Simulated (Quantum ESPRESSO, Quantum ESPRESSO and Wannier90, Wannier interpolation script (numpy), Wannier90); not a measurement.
# MnRh: anisotropy of the anomalous Hall effect

Aim: see how the Hall vector of MnRh follows the direction of the moments.

Method: PBE, plane waves, spinors with spin–orbit coupling; Wannier interpolation, in Quantum ESPRESSO and Wannier90.

### 1. The starting structure

The structure is cubic, space group Pm-3m (No. 221). The conventional cell has a = 3.044 Å, b = 3.044 Å, c = 3.044 Å, α = 90.00°, β = 90.00°, γ = 90.00°. Mn has 8 Rh at 2.64 Å nearest. Nearest to Rh lie 8 Mn at 2.64 Å. Farther neighbours are not listed.

The cell is taken from the Crystallography Open Database. 

### 2. Self-consistent run, Quantum ESPRESSO

Anomalous and spin Hall currents need spin–orbit coupling here, so the states are spinors from the start. The run fixes the density and the energy scale for the windows of the Wannier step. With the coupling on, the direction of the moments lowers the symmetry and decides which components may be finite.

Starting order: parallel moments, majority spin along (0.00, 0.00, 1.00).

Contents of scf.in:

```
&control
  calculation = 'scf', prefix = 'w', outdir = './tmp', pseudo_dir = './pseudo'
/
&system
  ibrav = 0, nat = 2, ntyp = 2
  ecutwfc = 82
  occupations = 'smearing', smearing = 'fd', degauss = 0.003675
  nbnd = 55
  noncolin = .true., lspinorb = .true.
  starting_magnetization(1) = 0.350, angle1(1) = 0.0000, angle2(1) = 0.0000
/
&electrons
  conv_thr = 1e-09, mixing_beta = 0.4, mixing_mode = 'plain', electron_maxstep = 100
/
CELL_PARAMETERS angstrom
 3.04400000 0.00000000 0.00000000
 0.00000000 3.04400000 0.00000000
 0.00000000 0.00000000 3.04400000
ATOMIC_SPECIES
 Mn 1.0 Mn.upf
 Rh 1.0 Rh.upf
ATOMIC_POSITIONS crystal
 Mn 0.00000000 0.00000000 0.00000000
 Rh 0.50000000 0.50000000 0.50000000
K_POINTS automatic
 7 7 7 0 0 0
```

Command:

```console
$ OMP_NUM_THREADS=1 mpirun -n 8 pw.x -nk 8 -in scf.in > scf.out
```

Output:

```text
[excerpt: banner, timings and solver notes left out]
Program PWSCF v.7.5 starts
     bravais-lattice index     =            0
     lattice parameter (alat)  =       5.7523  a.u.
     unit-cell volume          =     190.3402 (a.u.)^3
     number of atoms/cell      =            2
     number of atomic types    =            2
     number of electrons       =        32.00
     number of Kohn-Sham states=           55
[...]
Called by *egterg:
     Called by h_psi:
                                        0.00s GPU  (     210 calls)
     General routines
     Parallel routines
=------------------------------------------------------------------------------=
   JOB DONE.
=------------------------------------------------------------------------------=
=------------------------------------------------------------------------------=
   JOB DONE.
=------------------------------------------------------------------------------=
[key lines of the parts left out:]
total magnetization       =    -0.00     0.00     4.07 Bohr mag/cell
!    total energy              =    -452.40064789 Ry
the Fermi energy is    18.3906 ev
convergence has been achieved in  12 iterations
```

The job ended after 25 s (8 MPI ranks of Arm Neoverse V2, shared host).

This step gave:

```
Fermi energy           : 18.39 eV
magnetization          : 0, 0, 4.07 μB
absolute magnetization : 4.15 μB
```

The run ends ferromagnetic, in the typed pattern.

### 3. States on the Wannier mesh

This interface needs every point of a uniform mesh, without symmetry, and many empty states for the outer window.

Contents of nscf.in:

```
&control
  calculation = 'nscf', prefix = 'w', outdir = './tmp', pseudo_dir = './pseudo', verbosity = 'low'
/
&system
  ibrav = 0, nat = 2, ntyp = 2
  ecutwfc = 82
  occupations = 'smearing', smearing = 'fd', degauss = 0.003675
  nbnd = 90
  noncolin = .true., lspinorb = .true.
  starting_magnetization(1) = 0.350, angle1(1) = 0.0000, angle2(1) = 0.0000
  nosym = .true., noinv = .true.
/
&electrons
  conv_thr = 1e-09, mixing_beta = 0.4, mixing_mode = 'plain', electron_maxstep = 100, diago_full_acc = .true.
/
CELL_PARAMETERS angstrom
 3.04400000 0.00000000 0.00000000
 0.00000000 3.04400000 0.00000000
 0.00000000 0.00000000 3.04400000
ATOMIC_SPECIES
 Mn 1.0 Mn.upf
 Rh 1.0 Rh.upf
ATOMIC_POSITIONS crystal
 Mn 0.00000000 0.00000000 0.00000000
 Rh 0.50000000 0.50000000 0.50000000
K_POINTS crystal
125
 0.0000000000 0.0000000000 0.0000000000 0.00800000
 0.0000000000 0.0000000000 0.2000000000 0.00800000
 0.0000000000 0.0000000000 0.4000000000 0.00800000
 ... (the rest of the uniform mesh)
```

Command:

```console
$ OMP_NUM_THREADS=1 mpirun -n 8 pw.x -nk 8 -in nscf.in > nscf.out
```

Output:

```text
[excerpt: banner, timings and solver notes left out]
[banner, memory and clock lines left out]
     bravais-lattice index     =            0
     lattice parameter (alat)  =       5.7523  a.u.
     unit-cell volume          =     190.3402 (a.u.)^3
     number of atoms/cell      =            2
     number of atomic types    =            2
     number of electrons       =        32.00
     number of Kohn-Sham states=           90
     kinetic-energy cutoff     =      82.0000  Ry
     charge density cutoff     =     328.0000  Ry
[...]
new r_m :   0.3572 (alat units)  2.0549 (a.u.) for type    2
     The potential is recalculated from file :
     ./tmp/w.save/charge-density
     Starting wfcs are   40 randomized atomic wfcs +   50 random wfcs
     Band Structure Calculation
     End of band structure calculation
     Number of k-points >= 100: set verbosity='high' to print the bands.
     the Fermi energy is    18.3672 ev
     (compare with:    18.3906 eV, computed in scf)
     XML data file, pseudopotentials, collected wavefunctions
                                        0.00s GPU  (     644 calls)
                                        0.00s GPU  (     644 calls)
```

It took 95 s on 8 MPI ranks; 13 min of CPU time.

### 4. The interface to Wannier90

Overlaps between neighbouring points give spreads and the position operator; the spin matrices serve the spin current.

Contents of pw2wan.in:

```
&inputpp
  outdir = './tmp', prefix = 'w', seedname = 'w'
  write_mmn = .true., write_amn = .true., write_spn = .true., spn_formatted = .true.
/
```

Command:

```console
$ OMP_NUM_THREADS=1 mpirun -n 8 pw2wannier90.x -in pw2wan.in > pw2wannier90.out
```

Output:

```text
[excerpt: banner, timings and solver notes left out]
[banner, memory and clock lines left out]
     Reading nscf_save data
     ./tmp/w.save/
     IMPORTANT: XC functional enforced from input :
     Exchange-correlation= PBE
                           (   1   4   3   4   0   0   0)
     Any further DFT definition will be discarded
     Please, verify this is what you really want
     Reading collected, re-writing distributed wavefunctions
      Spin CASE ( non-collinear )
  Wannier mode is: standalone
  -----------------
  *** Reading nnkp
  -----------------
[...]
0.000000    0.000000    0.000000  1  1  1    1.000000
[... cut ...]
  *** Compute  A projections
  Number of local k points =      125
  AMN calculated
  ---------------
  *** Compute  M
  ---------------
  Number of local k points =      125
  MMN calculated
  ------------------
  *** Compute  Spin
  ------------------
  Number of local k points =      125
  SPIN calculated
  *** Orbital terms are not computed
  *** SHC terms are not computed
  ----------------
  *** Write bands
  ----------------
  *** Plot info is not printed
  *** Parity info is not printed
  ------------
  *** Stop pp
  ------------
     Internal routines:
     Internal routines:
```

It took 23 s on 8 MPI ranks; 3.1 min of CPU time.

### 5. Wannier90

The subspace is chosen for smoothness across the zone with the frozen states kept; with no localisation steps the functions are the projections of the trial orbitals on that subspace.

Contents of w.win:

```
num_wann = 36
num_bands = 74
exclude_bands = 1-16
dis_win_max = 64.64
dis_froz_max = 21.39
dis_num_iter = 100
dis_conv_tol = 1e-7
dis_mix_ratio = 0.8
num_iter = 0
conv_tol = 1e-6
conv_window = 4
num_print_cycles = 50
guiding_centres = true
spinors = true
spn_formatted = true
write_u_matrices = true
begin projections
f=0.000000,0.000000,0.000000:s;p;d
f=0.500000,0.500000,0.500000:s;p;d
end projections
begin unit_cell_cart
ang
 3.04400000 0.00000000 0.00000000
 0.00000000 3.04400000 0.00000000
 0.00000000 0.00000000 3.04400000
end unit_cell_cart
begin atoms_frac
Mn 0.00000000 0.00000000 0.00000000
Rh 0.50000000 0.50000000 0.50000000
end atoms_frac
mp_grid = 5 5 5
begin kpoints
 0.0000000000 0.0000000000 0.0000000000
 0.0000000000 0.0000000000 0.2000000000
 0.0000000000 0.0000000000 0.4000000000
 ... (the rest of the uniform mesh)
end kpoints
```

Command:

```console
$ OMP_NUM_THREADS=1 mpirun -n 8 wannier90.x w > wannier90.out
```

Output:

```text
[excerpt: banners, tables of k-points and intermediate centres left out]
                                    SYSTEM
                                    ------
                              Lattice Vectors (Ang)
                    a_1     3.044000   0.000000   0.000000
                    a_2     0.000000   3.044000   0.000000
                    a_3     0.000000   0.000000   3.044000
                   Unit Cell Volume:      28.20551  (Ang^3)
                        Reciprocal-Space Vectors (Ang^-1)
                    b_1     2.064121   0.000000   0.000000
[...]
 All done: wannier90 exiting
```

Read from the output:

| Quantity | Value |
| --- | --- |
| gauge-invariant spread | 24.24 Å² |
| diagonal spread | 2.08e-5 Å² |
| off-diagonal spread | 18.39 Å² |
| total spread | 42.63 Å² |

### 6. Sums over the zone

The Berry curvature peaks sharply where spin–orbit coupling splits states near the Fermi energy, so the sum is repeated on finer meshes, and a temperature smooths the occupation step.

A script takes Wannier90's subspace and gauge as they are, with no iterations of its own, and reads the exact spin matrices. Pairs of states closer than 0.02 eV are damped in the spin and orbital sums (the key broadening serves the optics alone). Meshes are rounded to multiples of the Wannier mesh, and the results are averaged over the point group, which imposes its zeros and equalities. The key l_leaves_out drops the listed p shells from the orbital operator. Vectors are given as (σ_yz, σ_zx, σ_xy). The axis is that of the majority spin, which the programs print as a positive magnetization (up less down electrons); the magnetic moment of electrons points against their spin, so papers that count along it give the other sign.

Contents of berry.in:

```
seed = w
model = wannier90
reduce_mesh = true
fermi_energy = 18.39061
temperature = 300
threads = 8
electrons = 16
moments = 0.000 0.000 3.522  0.000 -0.000 0.464
meshes = 30 30 30  70 70 70  105 105 105
outer_window = 10.47 64.64
frozen_window = 10.47 21.39
l_leaves_out = 2 5  # p shells of the metals
broadening = 0.05
plane = -0.0 -0.5 -0.5  0 1 0  0 0 1
plane_points = 61
node_window = 0.2
node_mesh = 14
```

Command:

```console
$ python berry.py berry.in
```

Output:

```text
Wannier interpolation of Berry-phase quantities

 bands 74, functions 36, k-points 125 (5 5 5), neighbours 6
 states in the outer window: 68 to 73; frozen: 20 to 23
 subspace: Omega_I = 24.2379 A^2 [...]; least singular value of the projections 1.69e-01; [...]; share on the trial orbitals 0.9896
 total spread 42.6261 A^2
   n      centre (A)                     spread (A^2)
   1    0.0000    0.0000    0.0000     1.7111
   2    0.0000    0.0000    0.0000     1.7601
   3    0.0000    0.0000    0.0000     1.6731
   4    0.0000    0.0000    0.0000     1.7420
   5    0.0000    0.0000    0.0000     1.6731
   6    0.0000    0.0000    0.0000     1.7420
[...]
sums are averaged over 16 operations of the point group (8 with time reversal)
 Fermi level of the model for 16 electrons at 300 K: 18.4537 eV (+63 meV from the typed one)
 model ready after 10 s

 anomalous Hall conductivity at the Fermi level (S/cm)
   mesh            T = 0: yz          zx          xy    |  T: yz          zx          xy       seconds   points summed
   30   30   30          0.0         0.0      -709.6  |         0.0         0.0      -708.9      10.9     27000
   70   70   70          0.0         0.0      -568.9  |         0.0         0.0      -609.1      14.6     36000
  105  105  105          0.0         0.0      -618.8  |         0.0         0.0      -599.5      34.1     90750
 mesh 30 30 30: spin Hall z:xy x:yz y:zx     394.1     541.8     555.8; orbital    2012.3    1947.2    1908.0; Nernst   0.000   0.000  -0.235
 mesh 70 70 70: spin Hall z:xy x:yz y:zx     346.4     547.7     534.4; orbital    1984.4    1921.2    1917.5; Nernst   0.000   0.000  -0.188
 mesh 105 105 105: spin Hall z:xy x:yz y:zx     353.5     559.8     530.9; orbital    1992.9    1935.9    1925.7; Nernst   0.000   0.000   0.219
 largest part removed by the averaging on the shifted mesh 30 30 30 (noise of model and mesh): ahc 11, shc 98, ohc 52

 at the Fermi level, T = 300 K: states below 16.000, density of states 1.591 /eV a cell
 anomalous Nernst conductivity yz zx xy (A/(m K)):     0.000     0.000     0.219
 plasma energies xx yy zz (eV):    5.634    5.634    5.611
 spin moment of the model (muB):    0.000    0.000    4.109
 orbital moment about the atoms (muB):   0.0000   0.0000   0.0362
 spin Hall conductivity ((hbar/e) S/cm); rows current, columns field
   x         0.0        0.0        0.0
             0.0        0.0      559.8
             0.0     -530.9        0.0
   y         0.0        0.0     -559.8
             0.0        0.0        0.0
           530.9        0.0        0.0
   z         0.0      353.5        0.0
          -353.5        0.0        0.0
             0.0        0.0        0.0
 orbital (atom-centred) Hall conductivity ((hbar/e) S/cm); rows current, columns field
   x         0.0        0.0        0.0
             0.0        0.0     1935.9
             0.0    -1925.7        0.0
   y         0.0        0.0    -1935.9
             0.0        0.0        0.0
          1925.7        0.0        0.0
   z         0.0     1992.9        0.0
         -1992.9        0.0        0.0
             0.0        0.0        0.0
[...]
curvature map on 61 x 61 points: largest |Omega| x y z (A^2)        0.0    17621.7     7145.0

 touching points of neighbouring bands within 0.2 eV: 17 found (25 s; the search isn't exhaustive)
    k (fractional)              lower band  E-EF (eV)  Chern number
   0.0000   0.3724   0.4351       14      -0.198       -1
   0.3724   0.0000   0.4351       14      -0.198       -1
  -0.1637   0.1637   0.3720       16      -0.166 line or unresolved
   0.1637  -0.1637   0.3720       16      -0.166 line or unresolved
   0.4432   0.3787   0.0000       14      -0.077 line or unresolved
   0.3787   0.4432   0.0000       14      -0.077 line or unresolved
  -0.1637  -0.1637  -0.3720       16      -0.166 line or unresolved
  -0.1637  -0.1637   0.3720       16      -0.166 line or unresolved
   0.1637   0.1637  -0.3720       16      -0.166 line or unresolved
  -0.1637   0.1637  -0.3720       16      -0.166 line or unresolved
   0.1637  -0.1637  -0.3720       16      -0.166 line or unresolved
  -0.0303   0.5000  -0.4779       13       0.180       -1
   0.5000  -0.0303  -0.4779       13       0.180       -1
   0.3017   0.4446   0.0000       15      -0.083 line or unresolved
   0.4446   0.3017   0.0000       15      -0.083 line or unresolved
  -0.2386   0.4621   0.0000       16       0.046 line or unresolved
   0.4621  -0.2386   0.0000       16       0.046 line or unresolved

 done after 104 s
```

Run time: 1.7 min. Hardware: 8 threads; peak memory 0.6 GiB; 9.5 min of CPU time.

The model could not be held against a path, so its sums are not taken as properties.

This step gave:

| Property | Result |
| --- | --- |
| least singular value of the projections | 0.1695 |

### 7. SCF on spinors, Quantum ESPRESSO

The moments are set along another axis, and the chain is run anew.

Starting order: parallel moments, majority spin along (0.58, 0.58, 0.58).

scf.in, as its differences from that of step 2:

```diff
@@ -9,3 +9,3 @@
   noncolin = .true., lspinorb = .true.
-  starting_magnetization(1) = 0.350, angle1(1) = 0.0000, angle2(1) = 0.0000
+  starting_magnetization(1) = 0.350, angle1(1) = 54.7356, angle2(1) = 45.0000
 /
```

Command:

```console
$ OMP_NUM_THREADS=1 mpirun -n 8 pw.x -nk 8 -in scf.in > scf.out
```

Output:

```text
[excerpt: banner, timings and solver notes left out]
[banner, memory and clock lines left out]
     bravais-lattice index     =            0
     lattice parameter (alat)  =       5.7523  a.u.
     unit-cell volume          =     190.3402 (a.u.)^3
     number of atoms/cell      =            2
     number of atomic types    =            2
     number of electrons       =        32.00
[...]
xc contribution           =     -74.51703916 Ry
     ewald contribution        =    -324.62661960 Ry
     total magnetization       =     2.35     2.35     2.35 Bohr mag/cell
     absolute magnetization    =     4.15 Bohr mag/cell
     convergence has been achieved in  13 iterations
     XML data file, charge density, pseudopotentials, collected wavefunctions
                                        0.00s GPU  (     289 calls)
                                        0.00s GPU  (     289 calls)
[key lines of the parts left out:]
!    total energy              =    -452.40064680 Ry
the Fermi energy is    18.3906 ev
```

The job ended after 32 s (8 MPI ranks).

Numbers from this step:

* Fermi energy: 18.39 eV
* magnetization: 2.35, 2.35, 2.35 μB
* absolute magnetization: 4.15 μB

The run ends ferromagnetic, in the typed pattern.

(Continued in part 2 of 2.)

[Logs and program files are shortened in this print: banners, set-up blocks, solver, clock and traceback lines can be left out without a mark of their own.]

[Logs are printed without paths, hosts, clocks, repeated set-up lines and the standing remarks that a program may print on its own settings, such as how far it seeks lower states.]

[Hosts, paths, dates, database ids (printed as entryN), source tags and the programs' standing remarks are cut or masked in the printed files.]

[Where a cell is said to come from a database of computed structures, the database is the Materials Project.]

[Lattice constants of own cells that a recipe calls measured were typed without a cited source.]
